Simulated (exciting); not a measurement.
## Electron–core-hole interaction in the Ag L₃ spectrum of Ag3SI

How far do the exchange and direct terms reshape the Ag L₃ edge of Ag3SI?

Method: X-ray absorption, core-level Bethe-Salpeter equation, exchange and statically screened direct term, Tamm-Dancoff, all-electron LAPW+lo LDA, in exciting sodium.

Most raw output is cut from this account.

## (1) The starting structure

The structure is cubic, space group Pm-3m (No. 221). Conventional cell: a = 4.890 Å, b = 4.890 Å, c = 4.890 Å, α = 90.00°, β = 90.00°, γ = 90.00°. Nearest to I lie 12 Ag at 3.46 Å. Nearest to Ag lie 2 S at 2.44 Å and 4 I at 3.46 Å and 8 Ag at 3.46 Å. Nearest to S lie 6 Ag at 2.44 Å. Farther neighbours and most contacts between anions are not listed.

Coordinates:

```
I Ag S
1.0
     4.89000    0.00000    0.00000
     0.00000    4.89000    0.00000
     0.00000    0.00000    4.89000
I Ag S
1 3 1
Direct
  0.00000 0.00000 0.00000
  0.50000 0.00000 0.50000
  0.00000 0.50000 0.50000
  0.50000 0.50000 0.00000
  0.50000 0.50000 0.50000
```

Differences between curves are given as r.m.s. difference over r.m.s. height.

## (2) The self-consistent potential

The species files are the program's own, with muffin-tin radii set in the input.

Input file input.xml:

```
<input>
  <title>Ag3SI</title>
  <structure speciespath="." autormt="false" epslat="1.0e-5">
    <crystal>
      <basevect>9.2407607477 0.0000000000 0.0000000000</basevect>
      <basevect>0.0000000000 9.2407607477 0.0000000000</basevect>
      <basevect>0.0000000000 0.0000000000 9.2407607477</basevect>
    </crystal>
    <species speciesfile="I.xml" rmt="2.300">
      <atom coord="0.0000000000 0.0000000000 0.0000000000"/>
    </species>
    <species speciesfile="Ag.xml" rmt="2.240">
      <atom coord="0.5000000000 0.0000000000 0.5000000000"/>
      <atom coord="0.0000000000 0.5000000000 0.5000000000"/>
      <atom coord="0.5000000000 0.5000000000 0.0000000000"/>
    </species>
    <species speciesfile="S.xml" rmt="2.242">
      <atom coord="0.5000000000 0.5000000000 0.5000000000"/>
    </species>
  </structure>
  <groundstate do="fromscratch" xctype="LDA_PW" ngridk="3 3 3" rgkmax="7" gmaxvr="14" nempty="8" swidth="0.001" maxscl="100" epsengy="1e-5"/>
</input>
```

Started as:

```console
> OMP_NUM_THREADS=1 mpirun -n 4 exciting
```

The job ended after 46 s (4 MPI ranks of Intel Xeon at 2.70GHz, shared host).

The warnings file holds hints only, no warning.

The mesh shows a gap of 0.85 eV. Core levels (Dirac, from the valence top):

```tsv
atom	level	energy (eV)
Ag	2s1/2	-3718.7
Ag	2p1/2	-3457.6
Ag	2p3/2	-3282.5
Ag	3s1/2	-677.8
Ag	3p1/2	-573.8
Ag	3p3/2	-542.9
Ag	3d3/2	-358.1
Ag	3d5/2	-351.9
```

## (3) A richer basis for the empty states

Each species file gets more local orbitals, built from u and its energy derivative at 0.15 Ha and u at 0.9 Ha.

input.xml is that of step 2.

Input file SPECIES.xml, added lines:

```
<lo l="L">  <!-- L = 0, 1, 2 -->
  <wf matchingOrder="0" trialEnergy="0.1500" searchE="false"/>
  <wf matchingOrder="1" trialEnergy="0.1500" searchE="false"/>
  <wf matchingOrder="0" trialEnergy="0.9000" searchE="false"/>
</lo>
```

Started as:

```console
> OMP_NUM_THREADS=1 mpirun -n 4 exciting
```

It took 46 s on 4 MPI ranks.

Against the first ground state the total energy moves by -8 meV an atom and the gap by 0.00 eV.

## (4) Screening, kernels and BSE for Ag atom 2

The absorber has 2 S at 2.44 Å (linear, site symmetry 4/mmm).

input.xml: that of step 3 with these lines changed.

```diff
@@ -20,3 +20,19 @@
   </structure>
-  <groundstate do="fromscratch" xctype="LDA_PW" ngridk="3 3 3" rgkmax="7" gmaxvr="14" nempty="8" swidth="0.001" maxscl="100" epsengy="1e-5"/>
+  <groundstate do="skip" xctype="LDA_PW" ngridk="3 3 3" rgkmax="7" gmaxvr="14" nempty="8" swidth="0.001" maxscl="100" epsengy="1e-5"/>
+  <xs xstype="BSE" ngridk="3 3 3" ngridq="3 3 3" vkloff="0.097 0.273 0.493" rgkmax="7" nempty="44" gqmax="3" lmaxapwwf="5" lmaxemat="3" broad="0.04410" tevout="true">
+    <energywindow intv="120.219 121.836" points="439"/>
+    <screening screentype="full" nempty="72"/>
+    <BSE xas="true" xasspecies="2" xasatom="1" xasedge="L3" bsetype="singlet" nstlxas="1 40"/>
+    <qpointset>
+      <qpoint>0 0 0</qpoint>
+    </qpointset>
+    <plan>
+      <doonly task="xsgeneigvec"/>
+      <doonly task="writepmatxs"/>
+      <doonly task="scrgeneigvec"/>
+      <doonly task="scrwritepmat"/>
+      <doonly task="screen"/>
+      <doonly task="scrcoulint"/>
+    </plan>
+  </xs>
 </input>
```

Input file input.xml for the exchange start (cutoff and plan only):

```
  gqmax="2"
  <plan>
    <doonly task="exccoulint"/>
  </plan>
```

Input file input.xml for the last start (plan only):

```
  <plan>
    <doonly task="bse"/>
  </plan>
```

Started as:

```console
> OMP_NUM_THREADS=1 mpirun -n 4 exciting
> OMP_NUM_THREADS=1 mpirun -n 4 exciting
> OMP_NUM_THREADS=4 exciting
```

The job ended after 16 min (4 MPI ranks).

Wall time by task: xsgeneigvec 9.4 s, writepmatxs 13 s, scrgeneigvec 7.5 s, scrwritepmat 11 s, screen 77 s, scrcoulint 2.8 min, exccoulint 10 min, bse 91 s.

The Ag L₃ spectrum of Ag atom 2 (energy from the Kohn–Sham onset, core level to the lowest empty state found on the meshes used, 3283.32 eV; the ground-state mesh sets it, and the shifted mesh has its lowest transition 0.35 eV above it; Im ε scaled to the maximum of the singlet run; cut below the end of the band set):

```tsv
E (eV)	Im ε
-8.5	0.03
-8.0	0.03
-7.5	0.03
-7.0	0.04
-6.5	0.04
-6.0	0.04
-5.5	0.05
-5.0	0.05
-4.5	0.06
-4.0	0.07
-3.5	0.08
-3.0	0.09
-2.5	0.11
-2.0	0.13
-1.5	0.16
-1.0	0.21
-0.5	0.29
0.0	0.39
0.5	0.49
1.0	0.58
1.5	0.64
2.0	0.68
2.5	0.72
3.0	0.77
3.5	0.81
4.0	0.80
4.5	0.76
5.0	0.71
5.5	0.69
6.0	0.70
6.5	0.73
7.0	0.78
7.5	0.85
8.0	0.93
8.5	0.99
9.0	0.99
9.5	0.96
10.0	0.93
10.5	0.89
11.0	0.86
11.5	0.83
12.0	0.80
12.5	0.76
13.0	0.74
13.5	0.74
14.0	0.76
14.5	0.78
15.0	0.82
15.5	0.85
16.0	0.88
16.5	0.89
17.0	0.89
17.5	0.89
18.0	0.87
18.5	0.82
19.0	0.79
```

Maxima (height): 3.6 eV (0.81), 8.8 eV (1.00) and 16.8 eV (0.89).

The Hamiltonian has 4320 rows. The lowest groups of eigenvalues and the brightest ones, on the scale above (the program counts from the shifted mesh's onset, 0.35 eV higher). Core spinors bring spin-forbidden partners, so dark means forbidden by spin or by symmetry, and the shifted mesh splits states that symmetry would keep together:

```tsv
energy (eV)	states within 10 meV	relative strength
0.089	4	0.0075
0.248	4	1.00
0.551	4	0.22
0.640	4	0.016
0.677	4	0.055
0.870	4	0.025
2.873	8	0.52
3.449	4	0.51
3.522	4	0.48
8.156	4	0.60
8.234	4	0.67
10.354	8	0.49
```

## (5) Independent particles

input.xml: that of step 4 with these lines changed.

```diff
@@ -24,3 +24,3 @@
     <screening screentype="full" nempty="72"/>
-    <BSE xas="true" xasspecies="2" xasatom="1" xasedge="L3" bsetype="singlet" nstlxas="1 40"/>
+    <BSE xas="true" xasspecies="2" xasatom="1" xasedge="L3" bsetype="IP" nstlxas="1 40"/>
     <qpointset>
@@ -29,8 +29,3 @@
     <plan>
-      <doonly task="xsgeneigvec"/>
-      <doonly task="writepmatxs"/>
-      <doonly task="scrgeneigvec"/>
-      <doonly task="scrwritepmat"/>
-      <doonly task="screen"/>
-      <doonly task="scrcoulint"/>
+      <doonly task="bse"/>
     </plan>
```

Started as:

```console
> OMP_NUM_THREADS=4 exciting
```

It took 3 s on 4 threads.

Maxima (height): 4.5 eV (0.70), 10.0 eV (0.88) and 18.3 eV (1.03). The spectrum differs from the singlet run by 18 % r.m.s. Moving the earlier curve by +1.3 eV leaves 11 %. The highest maximum lies at 18.3 eV (1.03), against 8.8 eV (1.00).

## (6) Exchange alone

input.xml: that of step 5 with these lines changed.

```diff
@@ -24,3 +24,3 @@
     <screening screentype="full" nempty="72"/>
-    <BSE xas="true" xasspecies="2" xasatom="1" xasedge="L3" bsetype="IP" nstlxas="1 40"/>
+    <BSE xas="true" xasspecies="2" xasatom="1" xasedge="L3" bsetype="RPA" nstlxas="1 40"/>
     <qpointset>
```

Started as:

```console
> OMP_NUM_THREADS=4 exciting
```

It took 1.7 min on 4 threads.

Maxima (height): 4.5 eV (0.70), 10.0 eV (0.88) and 18.3 eV (1.03). The spectrum is that of the independent-particle run within 1 %.

## (7) Another input

In this try the input is made faulty on purpose, to show what that does.

input.xml: that of step 6 with these lines changed.

```diff
@@ -21,6 +21,6 @@
   <groundstate do="skip" xctype="LDA_PW" ngridk="3 3 3" rgkmax="7" gmaxvr="14" nempty="8" swidth="0.001" maxscl="100" epsengy="1e-5"/>
-  <xs xstype="BSE" ngridk="3 3 3" ngridq="3 3 3" vkloff="0.097 0.273 0.493" rgkmax="7" nempty="44" gqmax="3" lmaxapwwf="5" lmaxemat="3" broad="0.04410" tevout="true">
+  <xs xstype="BSE" ngridk="2 2 2" ngridq="2 2 2" vkloff="0 0 0" rgkmax="7" nempty="44" gqmax="3" lmaxapwwf="5" lmaxemat="3" broad="0.04410" tevout="true">
     <energywindow intv="120.219 121.836" points="439"/>
     <screening screentype="full" nempty="72"/>
-    <BSE xas="true" xasspecies="2" xasatom="1" xasedge="L3" bsetype="RPA" nstlxas="1 40"/>
+    <BSE xas="true" xasspecies="2" xasatom="1" xasedge="L3" bsetype="singlet" nstlxas="1 40"/>
     <qpointset>
@@ -29,3 +29,8 @@
     <plan>
-      <doonly task="bse"/>
+      <doonly task="xsgeneigvec"/>
+      <doonly task="writepmatxs"/>
+      <doonly task="scrgeneigvec"/>
+      <doonly task="scrwritepmat"/>
+      <doonly task="screen"/>
+      <doonly task="scrcoulint"/>
     </plan>
```

Input file input.xml for the exchange start (cutoff and plan only):

```
  gqmax="2"
  <plan>
    <doonly task="exccoulint"/>
  </plan>
```

Input file input.xml for the last start (plan only):

```
  <plan>
    <doonly task="bse"/>
  </plan>
```

Started as:

```console
> OMP_NUM_THREADS=1 mpirun -n 4 exciting
> OMP_NUM_THREADS=1 mpirun -n 4 exciting
> OMP_NUM_THREADS=4 exciting
```

Run time: 4.7 min. Hardware: 4 MPI ranks.

The input has a fault: a coarse mesh through the zone centre samples only symmetric points. In all it changes the k mesh from 3×3×3 to 2×2×2 and mesh offset from shifted to 0 0 0. Against the singlet run the r.m.s. difference is 11 %. The highest maximum lies at 8.1 eV (0.96), against 8.8 eV (1.00). The first bright state moves from 0.25 to -0.34 eV. The lowest bare transition of this run lies at 0.00 eV, against 0.35. A coarse mesh samples few band energies, and it inflates the long-range part of the attraction. Symmetric points repeat the same band energies.

```tsv
E (eV)	first run	this run
-8.0	0.03	0.03
-7.0	0.04	0.03
-6.0	0.04	0.04
-5.0	0.05	0.05
-4.0	0.07	0.07
-3.0	0.09	0.09
-2.0	0.13	0.14
-1.0	0.21	0.24
0.0	0.39	0.35
1.0	0.58	0.42
2.0	0.68	0.52
3.0	0.77	0.80
4.0	0.80	0.90
5.0	0.71	0.76
6.0	0.70	0.74
7.0	0.78	0.83
8.0	0.93	0.96
9.0	0.99	0.85
10.0	0.93	0.73
11.0	0.86	0.79
12.0	0.80	0.82
13.0	0.74	0.81
14.0	0.76	0.74
15.0	0.82	0.87
16.0	0.88	0.90
17.0	0.89	0.91
18.0	0.87	0.93
19.0	0.79	0.79
```

## (8) The levels of theory side by side

```tsv
level	curve passes 0.15 (eV)	highest maximum (eV)	its height
IP	-0.4	18.3	1.03
RPA	-0.4	18.3	1.03
singlet	-1.7	8.8	1.00
```

```tsv
E (eV)	IP	RPA	singlet
-8.0	0.02	0.02	0.03
-7.0	0.03	0.03	0.04
-6.0	0.03	0.03	0.04
-5.0	0.04	0.04	0.05
-4.0	0.05	0.05	0.07
-3.0	0.06	0.06	0.09
-2.0	0.08	0.08	0.13
-1.0	0.11	0.11	0.21
0.0	0.18	0.18	0.39
1.0	0.32	0.32	0.58
2.0	0.48	0.48	0.68
3.0	0.58	0.58	0.77
4.0	0.67	0.67	0.80
5.0	0.68	0.68	0.71
6.0	0.60	0.60	0.70
7.0	0.62	0.62	0.78
8.0	0.70	0.70	0.93
9.0	0.84	0.84	0.99
10.0	0.88	0.88	0.93
11.0	0.87	0.87	0.86
12.0	0.85	0.85	0.80
13.0	0.79	0.79	0.74
14.0	0.76	0.76	0.76
15.0	0.80	0.80	0.82
16.0	0.89	0.89	0.88
17.0	0.97	0.97	0.89
18.0	1.02	1.02	0.87
19.0	1.01	1.01	0.79
```

## (9) Results

| Property | Result |
| --- | --- |
| absorber and edge | Ag L₃, atom 2 |
| surroundings | 2 S at 2.44 Å (linear, site symmetry 4/mmm) |
| first bright state | 0.25 eV from the Kohn–Sham onset, on this mesh |
| highest maximum | 8.8 eV |
| cost of the BSE run | 16 min on 4 MPI ranks of Intel Xeon at 2.70GHz, shared host; the last task ran on as many threads |

In words: Is a core exciton bound? Undecided on this mesh: the first bright state (over 5 % of the brightest) lies at 0.25 eV from the Kohn–Sham onset and at -0.10 eV from the lowest bare transition of its own mesh; weaker or dark states reach down to 0.09 eV. Exchange alone changes the independent-particle spectrum by 0.0 % r.m.s. With 27 k points the binding energies are rough, and fine structure above the first lines is partly noise of the mesh. The kernel cutoff is low for a compact core orbital, so the effect of exchange is a lower bound. The zero comes from the unshifted 3×3×3 ground-state mesh; it is exact only where the band minimum lies on that mesh. The conduction states carry no spin here, so the exchange coupling to the spinor core hole is only partly held. This core level is treated alone, with no coupling to its spin–orbit partner. The Kohn–Sham onset, 3283 eV, is no photon energy (tabulated edge of the element: 3351 eV): the scale needs a rigid shift. Bands and screening come from semilocal DFT, whose small gap overscreens. Vibrations and energy-dependent lifetimes are left out. The structure is a published determination, not relaxed.

[Logs are printed without paths, hosts, clocks, repeated set-up lines and the standing remarks that a program may print on its own settings, such as how far it seeks lower states.]

[Hosts, paths, dates, database ids (printed as entryN), source tags and the programs' standing remarks are cut or masked in the printed files.]
